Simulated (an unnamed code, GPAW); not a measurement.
## Accuracy in the optics of SrVS3 (model structure)

Aim: to see which settings the spectrum of SrVS3 (model structure) depends on. The structure is a model built here, which may or may not match a known phase. It was built so: All O replaced by S in the Pm-3m structure of SrVO3. The cell is first relaxed with the unnamed code.

Main program and level: GPAW 26.7.0; DFT, PBE, plane-wave PAW (GPAW data sets), scalar-relativistic, RPA, optical limit.

Most raw output is cut from this account.

## 1. The structure

It takes space group Pm-3m (No. 221, cubic). The conventional cell has a = 4.582 Å, b = 4.582 Å, c = 4.582 Å, α = 90.00°, β = 90.00°, γ = 90.00°. Sr has 12 S at 3.24 Å nearest. V has 6 S at 2.29 Å nearest. Nearest to S lie 2 V at 2.29 Å and 4 Sr at 3.24 Å. All O replaced by S in the Pm-3m structure of SrVO3. Farther neighbours and most contacts between anions are not listed.

## 2. Relaxation

Spectra hang on bond lengths, so the cell is first brought to its minimum.

This step: DFT, PBE, plane-wave PAW, default files, scalar-relativistic, relaxation (unnamed code).

File input.yaml:

```yaml
crystal:
  lattice:
    - [4.581645, 0.0, 0.0]
    - [0.0, 4.581645, 0.0]
    - [0.0, 0.0, 4.581645]
  atoms:
    - { symbol: Sr, position: [0.5, 0.5, 0.5] }
    - { symbol: V, position: [0.0, 0.0, 0.0], spin: 2.0 }
    - { symbol: S, position: [0.0, 0.0, 0.5] }
    - { symbol: S, position: [0.0, 0.5, 0.0] }
    - { symbol: S, position: [0.5, 0.0, 0.0] }
magnetization:
  spin_polarized: true
kpoints:
  mp_grid: { grid: [5, 5, 5] }
scf:
  occupations: { method: fermi_dirac, width: 0.05 }
hamiltonian:
  xc: pbe
output:
  forces: true
  stress: true
  write_density: true
  write_potential: true
  elf: true
  volumetric_format: npy
relax:
  f_tol: 0.02
  max_steps: 50
  cell: {}
```

Launch:

```console
$ dft run input.yaml --threads 1 --pin off --max-ram 4096MiB --backend cpu --events-out ev --progress --plain --runs-dir out
```

It took 21 s on 1 thread of Arm Neoverse V2, shared host; peak memory 0.38 GiB.

The steps of the relaxation:

```csv
step,energy less that of the first step (eV),largest force component (eV/Å),pressure (GPa),volume (Å³)
1,0.0000,0.0000,6.16,96.18
2,-0.1184,0.0000,0.92,101.76
3,-0.1216,0.0000,0.09,102.81
4,-0.1216,0.0000,0.00,102.92
5*,-0.1224,0.0000,0.01,102.92
```

Relaxation steps marked * repeat the geometry before them on a plane-wave basis chosen anew for their cell, so energy and pressure can jump there.

Forces are held to the 48 operations that the run works with; a distortion that breaks them can't arise in this run.

| conventional cell, symmetrised | before | after | change |
| --- | --- | --- | --- |
| a (Å) | 4.582 | 4.686 | +2.3 % |
| b (Å) | 4.582 | 4.686 | +2.3 % |
| c (Å) | 4.582 | 4.686 | +2.3 % |
| volume (Å³/atom) | 19.24 | 20.58 | +7.0 % |

The relaxed structure:

```cif
data_structure
_symmetry_space_group_name_H-M 'P 1'
_symmetry_Int_Tables_number 1
_cell_length_a 4.6864
_cell_length_b 4.6864
_cell_length_c 4.6864
_cell_angle_alpha 90.000
_cell_angle_beta 90.000
_cell_angle_gamma 90.000
_cell_volume 102.92
loop_
_atom_site_label
_atom_site_type_symbol
_atom_site_fract_x
_atom_site_fract_y
_atom_site_fract_z
_atom_site_occupancy
Sr1 Sr 0.50000 0.50000 0.50000 1
V2 V 0.00000 0.00000 0.00000 1
S3 S 0.00000 0.00000 0.50000 1
S4 S 0.00000 0.50000 0.00000 1
S5 S 0.50000 0.00000 0.00000 1
```

The relaxation ends with a pressure of 0.01 GPa.

## 3. Ground state

The self-consistent density comes first; it also tells whether there is a gap, which decides the occupations and the need for a Drude term.

This step: DFT, PBE, plane-wave PAW (GPAW data sets), scalar-relativistic, ground state (GPAW 26.7.0).

File gs.py:

```python
from ase import Atoms
from ase.dft.bandgap import bandgap
from gpaw import GPAW, PW, FermiDirac

atoms = Atoms(['Sr', 'V', 'S', 'S', 'S'],
              cell=[[4.68639045, 0.00000000, 0.00000000],
                    [0.00000000, 4.68639045, 0.00000000],
                    [0.00000000, 0.00000000, 4.68639045]],
              scaled_positions=[[0.50000000, 0.50000000, 0.50000000],
                                [0.00000000, 1.00000000, 1.00000000],
                                [1.00000000, 1.00000000, 0.50000000],
                                [1.00000000, 0.50000000, 1.00000000],
                                [0.50000000, 0.00000000, 1.00000000]],
              pbc=[True, True, True])
atoms.set_initial_magnetic_moments([0.0, 2.0, 0.0, 0.0, 0.0])
atoms.calc = GPAW(mode=PW(400), xc='PBE', kpts={'size': (5, 5, 5), 'gamma': True},
                  occupations=FermiDirac(0.05), maxiter=150, txt='gs.txt')
print('energy (eV)', atoms.get_potential_energy())
print('Fermi level (eV)', atoms.calc.get_fermi_level())
print('valence electrons', atoms.calc.get_number_of_electrons())
print('gap (eV)', bandgap(atoms.calc, output=None)[0])
print('direct gap (eV)', bandgap(atoms.calc, direct=True, output=None)[0])
print('moments', atoms.get_magnetic_moments().round(3).tolist())
atoms.calc.write('gs.gpw')
```

Launch:

```console
$ OMP_NUM_THREADS=1 python gs.py
```

Read-outs, printed or worked out from the files:

| Quantity | Value |
| --- | --- |
| energy | -28.27 eV |
| Fermi energy | 6.447 eV |
| electrons | 41 |
| site moments | 0.002, 0.723, -0.01, -0.01, -0.01 μB |

There are states at the Fermi level within the smearing, so the occupations stay smeared and the carriers get a Drude term.

## 4. Bands for the response

The response needs many more empty bands than the density does.

This step: DFT, PBE, plane-wave PAW (GPAW data sets), scalar-relativistic, bands at fixed density (GPAW 26.7.0).

File nscf.py:

```python
from ase.dft.bandgap import bandgap
from gpaw import GPAW, FermiDirac

calc = GPAW('gs.gpw').fixed_density(kpts={'size': (8, 8, 8), 'gamma': True}, nbands=62, convergence={'bands': 56},
                                    occupations=FermiDirac(0.05), txt='nscf.txt')
print('gap (eV)', bandgap(calc, output=None)[0])
print('direct gap (eV)', bandgap(calc, direct=True, output=None)[0])
print('top band over the Fermi level (eV)', min(calc.get_eigenvalues(kpt=k)[55] for k in range(len(calc.get_ibz_k_points()))) - calc.get_fermi_level())
calc.write('full.gpw', mode='all')
```

Launch:

```console
$ OMP_NUM_THREADS=1 python nscf.py
```

## 5. Dielectric function, RPA

Transitions between filled and empty bands, summed over the zone, give the optical response, so mesh, band count and broadening shape it.

The induced potential is part of this response.

This step: DFT, PBE, plane-wave PAW (GPAW data sets), scalar-relativistic, RPA, optical limit (GPAW 26.7.0).

File df.py:

```python
from gpaw.response.df import DielectricFunction

df = DielectricFunction('full.gpw', frequencies={'type': 'nonlinear', 'domega0': 0.03, 'omega2': 8},
                        ecut=50,
                        eta=0.1,
                        nbands=56,
                        rate=0.1,
                        txt='df.txt')
for direction in ['x']:
    df.get_dielectric_function(xc='RPA', direction=direction, filename=f'df_{direction}.csv')
```

Launch:

```console
$ OMP_NUM_THREADS=1 python df.py
```

Sum at mesh points, not converged in k. Table of Im ε, E ∥ x by photon energy; read off at these points:

```csv
photon energy (eV),"Im ε, E ∥ x"
0.50,34.9
1.00,19.9
1.18,21.2
1.50,15.9
2.00,11.0
2.50,3.77
3.00,4.08
3.50,3.28
4.00,3.11
4.50,4.82
4.89,7.08
5.00,6.80
5.50,5.86
6.00,4.19
6.50,3.73
7.00,3.05
7.50,2.49
8.00,3.85
8.50,3.33
9.00,3.35
9.50,3.26
10.00,2.72
10.50,2.21
11.00,2.37
11.50,1.83
12.00,1.72
12.50,1.24
13.00,1.27
13.50,1.21
14.00,1.18
14.50,1.10
15.00,1.09
15.50,1.22
16.00,1.13
16.50,0.963
17.00,0.888
17.50,1.07
18.00,0.877
18.50,0.703
```

The Im ε, E ∥ x has a distinct peak at 4.89 eV. 

## 6. Carrier damping, 0.01 eV

The Drude term's damping is changed.

Edit df.py of step 5 so:

```diff
@@ -6,3 +6,3 @@
                         nbands=56,
-                        rate=0.1,
+                        rate=0.01,
                         txt='df.txt')
```

Launch:

```console
$ OMP_NUM_THREADS=1 python df.py
```

The Im ε has structure finer than the step of the table below, so its rows give means over 1 eV, whole bins alone (the curve runs from 0.305 to 18.6 eV). Peaks (eV: height): base run 4.9: 7.09; carrier damping, 0.01 eV 0.7: 22.4, 1.2: 19.8, 4.9: 7.07.

The runs together. Table of Im ε by photon energy; means over each step:

```
photon energy (eV)  base run  carrier damping, 0.01 eV
                 1      22.5                      18.5
                 2      9.38                      9.05
                 3      3.77                      3.67
                 4      3.55                      3.52
                 5      6.27                      6.25
                 6      4.55                      4.53
                 7      3.06                      3.05
                 8      3.16                      3.16
                 9      3.31                      3.30
                10      2.66                      2.65
                11      2.16                      2.16
                12      1.66                      1.66
                13      1.26                      1.26
                14      1.19                      1.19
                15      1.09                      1.09
                16      1.11                      1.11
                17     0.942                     0.942
                18     0.911                     0.911
```

## 7. Tetrahedron sum

Tetrahedron integration interpolates energies linearly between mesh points.

Edit df.py of step 6 so:

```diff
@@ -6,3 +6,4 @@
                         nbands=56,
-                        rate=0.01,
+                        integrationmode='tetrahedron integration',
+                        rate=0.1,
                         txt='df.txt')
```

Launch:

```console
$ OMP_NUM_THREADS=1 python df.py
```

The tetrahedron sum gives smoother curves; where it departs from the point sum, at least one of the two isn't converged on this mesh.

The runs together. Table of Im ε by photon energy; read off at these points:

| photon energy (eV) | base run | tetrahedron sum |
| --- | --- | --- |
| 1.0 | 19.9 | 22.4 |
| 1.2 | 21.1 | 21.1 |
| 2.0 | 11.0 | 10.7 |
| 3.0 | 4.08 | 3.76 |
| 4.0 | 3.11 | 3.56 |
| 5.0 | 6.80 | 6.52 |
| 5.2 | 6.31 | 6.78 |
| 6.0 | 4.19 | 4.65 |
| 7.0 | 3.05 | 3.13 |
| 8.0 | 3.85 | 3.34 |
| 9.0 | 3.35 | 3.21 |
| 10.0 | 2.72 | 2.83 |
| 11.0 | 2.37 | 2.17 |
| 12.0 | 1.72 | 1.57 |
| 13.0 | 1.27 | 1.30 |
| 14.0 | 1.18 | 1.18 |
| 15.0 | 1.09 | 1.02 |
| 16.0 | 1.13 | 1.18 |
| 17.0 | 0.888 | 0.926 |
| 18.0 | 0.877 | 0.896 |

## 8. Coarser mesh, 4×4×4

A change of the response mesh tests the sum over the zone.

This step: DFT, PBE, plane-wave PAW (GPAW data sets), scalar-relativistic, bands at fixed density (GPAW 26.7.0).

Edit nscf.py of step 4 so:

```diff
@@ -3,3 +3,3 @@
 
-calc = GPAW('gs.gpw').fixed_density(kpts={'size': (8, 8, 8), 'gamma': True}, nbands=62, convergence={'bands': 56},
+calc = GPAW('gs.gpw').fixed_density(kpts={'size': (4, 4, 4), 'gamma': True}, nbands=62, convergence={'bands': 56},
                                     occupations=FermiDirac(0.05), txt='nscf.txt')
```

Launch:

```console
$ OMP_NUM_THREADS=1 python nscf.py
```

## 9. Dielectric function on the coarser mesh, 4×4×4

The spectrum is a sum over the zone, so the mesh is the first thing to converge.

This step: DFT, PBE, plane-wave PAW (GPAW data sets), scalar-relativistic, RPA, optical limit (GPAW 26.7.0).

Edit df.py of step 7 so:

```diff
@@ -6,3 +6,2 @@
                         nbands=56,
-                        integrationmode='tetrahedron integration',
                         rate=0.1,
```

Launch:

```console
$ OMP_NUM_THREADS=1 python df.py
```

The sum runs over mesh points 0.34 Å⁻¹ apart with no interpolation, so peaks are partly noise of the mesh, and the Drude plasma energy, a sum over the Fermi surface, isn't converged.

The Im ε has structure finer than the step of the table below, so its rows give means over 0.5 eV, whole bins alone (the curve runs from 0.305 to 18.6 eV). Peaks (eV: height): base run 4.89: 7.09; dielectric function on the coarser mesh, 4×4×4 1.14: 29.4, 1.59: 20.3, 2.82: 9.71, 4.61: 6.78.

The runs together. Im ε against photon energy; means over each step:

| photon energy (eV) | base run | dielectric function on the coarser mesh, 4×4×4 |
| --- | --- | --- |
| 1.0 | 20.3 | 25.9 |
| 1.5 | 15.8 | 17.9 |
| 2.0 | 9.86 | 8.75 |
| 2.5 | 4.61 | 5.13 |
| 3.0 | 4.06 | 7.73 |
| 3.5 | 3.26 | 3.09 |
| 4.0 | 3.29 | 3.12 |
| 4.5 | 5.00 | 5.98 |
| 5.0 | 6.65 | 5.76 |
| 5.5 | 5.67 | 3.89 |
| 6.0 | 4.50 | 4.96 |
| 6.5 | 3.78 | 3.86 |
| 7.0 | 3.04 | 2.89 |
| 7.5 | 2.50 | 2.84 |
| 8.0 | 3.41 | 2.97 |
| 8.5 | 3.33 | 3.32 |
| 9.0 | 3.32 | 2.30 |
| 9.5 | 3.15 | 3.06 |
| 10.0 | 2.69 | 3.19 |
| 10.5 | 2.29 | 2.34 |
| 11.0 | 2.24 | 2.42 |
| 11.5 | 1.89 | 1.47 |
| 12.0 | 1.72 | 1.79 |
| 12.5 | 1.30 | 1.21 |
| 13.0 | 1.27 | 1.36 |
| 13.5 | 1.23 | 1.07 |
| 14.0 | 1.19 | 1.03 |
| 14.5 | 1.09 | 1.17 |
| 15.0 | 1.06 | 1.25 |
| 15.5 | 1.19 | 1.12 |
| 16.0 | 1.11 | 0.981 |
| 16.5 | 0.948 | 1.07 |
| 17.0 | 0.905 | 0.901 |
| 17.5 | 1.06 | 1.03 |
| 18.0 | 0.906 | 0.735 |

## 10. What came out

What this shows: The carriers' damping of 0.1 eV is typed, not computed; it shapes the response at the lowest energies. The magnetic state comes from one start and need not be the lowest. The curves end at 19 eV, about where the summed bands run out. In this version of GPAW the matrix elements of the optical limit are incomplete, which can lower ε − 1 by up to a tenth where first-row anions or d states rule, and shift it by more in d metals. GPAW's carrier term has the form −ωp²/(ω + i·rate)², which damps like twice the rate and fails at low energy, so the curves leave the lowest energies out. In the base run the sum runs over mesh points 0.17 Å⁻¹ apart with no interpolation, so peaks are partly noise of the mesh, and the Drude plasma energy, a sum over the Fermi surface, isn't converged.

[Machine, clock and banner lines and Python warnings are left out of the logs.]

[Logs are printed without paths, hosts, clocks, repeated set-up lines and the standing remarks that a program may print on its own settings, such as how far it seeks lower states.]

[Hosts, paths, dates, database ids (printed as entryN), source tags and the programs' standing remarks are cut or masked in the printed files.]
